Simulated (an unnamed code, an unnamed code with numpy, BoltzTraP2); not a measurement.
# Band extrema and thermoelectric coefficients of ZnCdS2, part 2 of 3

Aim: where do the bands of ZnCdS2 have their extrema, how heavy are electrons and holes, and what Seebeck coefficient follows?

unnamed code; DFT LDA, scalar-relativistic, plane waves, PAW.

So far, gap on the ground-state mesh (eV): step 2 (a first look on a coarse mesh) 1.05; step 3 (relaxation) 1.30; step 5 (tighter thresholds) 1.30; step 7 (effective masses) 1.30.

## Step 8: Transport from the interpolated bands

The bands are interpolated by star functions and summed on a fine mesh. With rigid bands and one relaxation time τ, the Seebeck coefficient is free of τ and the conductivities scale with it.

This step: DFT LDA, scalar-relativistic, plane waves, PAW (unnamed code with numpy post-processing).

Numbers from this step:

| Quantity | Value |
| --- | --- |
| hole density-of-states mass at 300 K | 1.74 m_e, all valleys |
| electron density-of-states mass at 300 K | 0.143 m_e, all valleys; rough where light |
| gap used | 1.298 eV |

Rigid bands, constant relaxation time; rows that the mesh does not resolve are left out; y agrees with x. Transport, by row, the first 40 of 44 rows:

```
T (K)  doping (cm^-3, + holes)  mu - E_VBM (eV)  S x (uV/K)  S z (uV/K)  sigma/tau x (1/(Ω m s))  sigma/tau z (1/(Ω m s))  kappa_e/tau x (W/(m K s))  kappa_e/tau z (W/(m K s))  S² sigma/tau x (W/(m K² s))  S² sigma/tau z (W/(m K² s))  R_H, B along z (cm³/C)  Lorenz number (1e-8 V²/K²)  conductivity mass (m_e)  minority/majority carriers  mean S with tau ~ 1/DOS (uV/K)
  300                 -1.00e21            2.527        -9.5        -6.7                  5.55e19                  5.91e19                    4.07e14                    4.31e14                       5.04e9                       2.68e9                -0.00619                        2.44                    0.497                    2.10e-44                             6.6
  300                 -3.00e20             2.03       -14.8       -14.3                  2.57e19                  2.92e19                    1.87e14                    2.14e14                       5.63e9                       5.97e9                 -0.0208                        2.43                    0.314                    1.50e-35                             0.7
  300                 -1.00e20            1.719       -25.8       -25.3                  1.16e19                  1.31e19                    8.34e13                    9.32e13                       7.66e9                       8.35e9                 -0.0627                         2.4                    0.234                    7.70e-30                              -8
  300                 -3.00e19            1.511       -49.9       -50.6                  4.28e18                  4.77e18                    3.02e13                    3.37e13                      1.07e10                      1.22e10                  -0.209                        2.35                     0.19                    8.00e-26                           -18.9
  300                 -1.00e18            1.296      -246.6      -248.9                  1.79e17                  1.93e17                    1.02e12                    1.10e12                      1.09e10                      1.20e10                   -6.26                        1.89                    0.153                    9.60e-21                          -192.6
  300                 -1.00e17            1.231      -439.1        -442                  1.81e16                  1.94e16                    1.00e11                    1.08e11                       3.50e9                       3.80e9                   -62.7                        1.85                    0.152                    1.20e-18                          -382.6
  300                  1.00e17           0.1643       764.4       762.2                  3.03e15                  1.64e15                    1.65e10                     9.03e9                       1.77e9                       9.55e8                     169                        1.82                      1.1                    1.20e-18                           718.7
  300                  1.00e18           0.1046       566.1       563.9                  3.03e16                  1.64e16                    1.65e11                    9.03e10                       9.70e9                       5.22e9                    16.9                        1.82                      1.1                    1.20e-20                           520.4
  300                  3.00e18           0.0759       471.6       469.5                  9.09e16                  4.93e16                    4.95e11                    2.71e11                      2.02e10                      1.09e10                    5.62                        1.82                      1.1                    1.30e-21                           426.1
  300                  1.00e19           0.0437       368.6       366.7                  3.03e17                  1.64e17                    1.66e12                    9.08e11                      4.12e10                      2.21e10                    1.67                        1.83                      1.1                    1.20e-22                           323.7
  300                  3.00e19           0.0122         276       274.7                  9.11e17                  4.92e17                    5.06e12                    2.75e12                      6.94e10                      3.71e10                   0.545                        1.86                      1.1                    1.10e-23                           232.6
  300                  1.00e20          -0.0296       179.8       179.7                  3.04e18                  1.63e18                    1.77e13                    9.46e12                      9.81e10                      5.27e10                   0.152                        1.94                      1.1                    6.80e-25                           140.3
  300                  3.00e20           -0.086       105.7       105.3                  8.91e18                  4.80e18                    5.67e13                    2.98e13                      9.96e10                      5.32e10                  0.0425                        2.11                     1.12                    2.60e-26                              72
  300                  1.00e21          -0.1962        54.6        48.4                  2.74e19                  1.42e19                    1.95e14                    9.88e13                      8.17e10                      3.34e10                 0.00891                        2.36                     1.22                    1.10e-28                            23.2
  600                 -3.00e20            2.024         -29       -29.2                  2.55e19                  2.90e19                    3.68e14                    4.17e14                      2.15e10                      2.47e10                  -0.021                         2.4                    0.317                    5.60e-18                            -0.9
  600                 -1.00e20             1.71       -50.4         -51                  1.14e19                  1.28e19                    1.58e14                    1.79e14                      2.88e10                      3.33e10                  -0.063                        2.32                    0.238                    7.20e-15                           -18.5
  600                 -3.00e19            1.497       -95.2       -96.1                  4.15e18                  4.63e18                    5.38e13                    6.00e13                      3.77e10                      4.28e10                   -0.21                        2.16                    0.196                    1.50e-12                             -48
  600                 -1.00e19             1.38        -159      -160.6                  1.53e18                  1.69e18                    1.83e13                    2.03e13                      3.87e10                      4.35e10                  -0.632                           2                    0.178                    4.30e-11                           -97.3
  600                 -3.00e18            1.293      -248.5      -250.4                  4.81e17                  5.28e17                    5.45e12                    6.02e12                      2.97e10                      3.31e10                   -2.11                        1.89                     0.17                    7.80e-10                          -183.3
  600                 -1.00e18            1.228      -338.6      -340.6                  1.63e17                  1.78e17                    1.81e12                    1.99e12                      1.87e10                      2.07e10                   -6.32                        1.85                    0.168                     8.20e-9                          -272.6
  600                 -1.00e17            1.105      -534.9        -537                  1.64e16                  1.79e16                    1.80e11                    1.99e11                       4.70e9                       5.17e9                   -63.2                        1.84                    0.167                     8.70e-7                          -468.4
  600                  1.00e17           0.3841       855.3       851.9                  2.92e15                  1.56e15                    3.31e10                    1.70e10                       2.14e9                       1.13e9                     132                        1.87                     1.14                     8.80e-7                           801.9
  600                  1.00e18            0.265         657       653.5                  2.92e16                  1.56e16                    3.30e11                    1.70e11                      1.26e10                       6.66e9                    13.2                        1.87                     1.14                     8.80e-9                           604.2
  600                  3.00e18           0.2079       562.4         559                  8.77e16                  4.68e16                    9.91e11                    5.09e11                      2.77e10                      1.46e10                     4.4                        1.87                     1.14                    9.70e-10                           509.7
  600                  1.00e19            0.145         459       455.5                  2.92e17                  1.56e17                    3.31e12                    1.70e12                      6.16e10                      3.23e10                    1.32                        1.87                     1.14                    8.60e-11                           406.4
  600                  3.00e19           0.0861       365.3       361.8                  8.75e17                  4.66e17                    9.97e12                    5.12e12                      1.17e11                      6.10e10                   0.433                        1.88                     1.14                    9.20e-12                             313
  600                  1.00e20           0.0166         265       261.4                  2.90e18                  1.54e18                    3.37e13                    1.73e13                      2.04e11                      1.05e11                   0.125                        1.92                     1.15                    7.20e-13                           213.4
  600                  3.00e20          -0.0598       180.2       175.7                  8.55e18                  4.51e18                    1.04e14                    5.34e13                      2.78e11                      1.39e11                  0.0376                        2.02                     1.17                    5.50e-14                           129.9
  600                  1.00e21          -0.1815       106.7       101.6                  2.69e19                  1.37e19                    3.59e14                    1.87e14                      3.06e11                      1.41e11                 0.00894                        2.23                     1.25                    1.60e-15                            59.4
  900                 -3.00e20            2.013       -43.8       -43.5                  2.51e19                  2.86e19                    5.34e14                    5.99e14                      4.82e10                      5.41e10                 -0.0211                        2.35                    0.322                    5.80e-12                            -3.2
  900                 -1.00e20            1.696       -74.9       -75.8                  1.11e19                  1.25e19                    2.21e14                    2.49e14                      6.21e10                      7.16e10                 -0.0636                        2.22                    0.244                     1.00e-9                           -30.3
  900                 -3.00e19            1.474      -134.3      -135.4                  3.96e18                  4.42e18                    7.28e13                    8.14e13                      7.15e10                      8.12e10                  -0.212                        2.04                    0.205                     6.00e-8                           -76.7
  900                 -1.00e19             1.34        -209      -210.6                  1.43e18                  1.58e18                    2.47e13                    2.75e13                      6.25e10                      7.03e10                  -0.638                        1.92                     0.19                     1.00e-6                          -142.2
  900                 -3.00e18            1.228      -304.3      -306.1                  4.44e17                  4.90e17                    7.43e12                    8.26e12                      4.11e10                      4.60e10                   -2.13                        1.86                    0.184                     1.40e-5                          -234.6
  900                 -1.00e18            1.137      -396.3      -398.2                  1.50e17                  1.65e17                    2.49e12                    2.76e12                      2.35e10                      2.62e10                   -6.38                        1.85                    0.182                     1.40e-4                          -325.9
  900                 -1.00e17           0.9568      -587.5        -592                  1.53e16                  1.68e16                    3.77e11                    3.45e11                       5.28e9                       5.90e9                   -62.6                        2.58                    0.181                       0.014                          -521.5
  900                  1.00e17           0.6259       780.7       652.1                  3.05e15                  1.72e15                    6.83e11                    6.74e11                       1.86e9                       7.33e8                    73.8                        28.9                      1.1                       0.014                          -532.3
  900                  1.00e18           0.4484       713.9       709.2                  2.80e16                  1.47e16                    5.51e11                    3.34e11                      1.43e10                       7.38e9                    11.2                        2.26                      1.2                     1.40e-4                           589.8
  900                  3.00e18            0.363       620.6       617.3                  8.39e16                  4.40e16                    1.47e12                    7.99e11                      3.23e10                      1.67e10                    3.75                        1.96                      1.2                     1.60e-5                             554
  900                  1.00e19           0.2691       517.3       514.1                  2.80e17                  1.46e17                    4.83e12                    2.59e12                      7.48e10                      3.87e10                    1.12                        1.93                      1.2                     1.40e-6                           457.5
```

Mean of the diagonal. Table of Seebeck coefficient by p-type doping:

```
p-type doping (cm^-3)  300 K (μV/K)  600 K (μV/K)  900 K (μV/K)
               1.0e17           764           854           738
               1.0e18           565           656           712
               3.0e18           471           561           620
               1.0e19           368           458           516
               3.0e19           276           364           422
               1.0e20           180           264           321
               3.0e20           106           179           232
               1.0e21          52.5           105           148
```

The density of states has structure finer than the step of the table below, so its rows give means over 0.1 eV, whole bins alone (the curve runs from -1.5 to 2.78 eV). Peaks (eV: height): -1.46: 6.26.

The density of states by energy, zero at the valence-band maximum; means over each step:

```
energy (eV)  density of states (states/eV/cell)
       -1.4                                4.50
       -1.3                                3.92
       -1.2                                3.50
       -1.1                                3.22
       -1.0                                2.78
       -0.9                                2.45
       -0.8                                1.96
       -0.7                                1.71
       -0.6                                1.51
       -0.5                                1.37
       -0.4                                1.24
       -0.3                                1.07
       -0.2                               0.694
       -0.1                               0.428
        0.0                               0.101
        0.1                                   0
        0.2                                   0
        0.3                                   0
        0.4                                   0
        0.5                                   0
        0.6                                   0
        0.7                                   0
        0.8                                   0
        0.9                                   0
        1.0                                   0
        1.1                                   0
        1.2                                   0
        1.3                             0.00260
        1.4                              0.0118
        1.5                              0.0179
        1.6                              0.0276
        1.7                              0.0358
        1.8                              0.0463
        1.9                              0.0544
        2.0                              0.0704
        2.1                              0.0838
        2.2                              0.0992
        2.3                               0.119
        2.4                               0.144
        2.5                               0.172
        2.6                               0.214
        2.7                               0.265
```

Settings: bands on 18×18×10 points, 1872 star functions (5 a point), sums on 99×99×50; no shift of the gap.

The thermal density-of-states mass of electrons, 0.14 mₑ, agrees with 0.14 mₑ from the curvature and the valley count.

Measured cost of this study's runs, whether or not they are used above (unnamed code, LDA, ZnCdS2, 4 atoms, cutoff 420 eV), all on 2 threads of Intel Xeon 6975P-C (Granite Rapids), shared host:

| run | k-mesh | dense mesh | runs | wall time |
| --- | --- | --- | --- | --- |
| SCF | 6×6×4 | – | 1 | 2.5 s |
| cell relaxation | 9×9×4 | – | 3 | 9.1 to 22 s each |
| SCF | 9×9×4 | – | 1 | 13 s |
| SCF, dense-mesh levels and bands, from a saved state | 9×9×4 | 18×18×10 | 1 | 27 s |
| SCF and states at listed k-points, from a saved state | 9×9×4 | – | 1 | 11 s |

[end of part 2 of 3]

[Launcher and loader lines and one remark on files are left out of these logs.]

[Logs are printed without paths, hosts, clocks, repeated set-up lines and the standing remarks that a program may print on its own settings, such as how far it seeks lower states.]

[Hosts, paths, dates, database ids (printed as entryN), source tags and the programs' standing remarks are cut or masked in the printed files.]
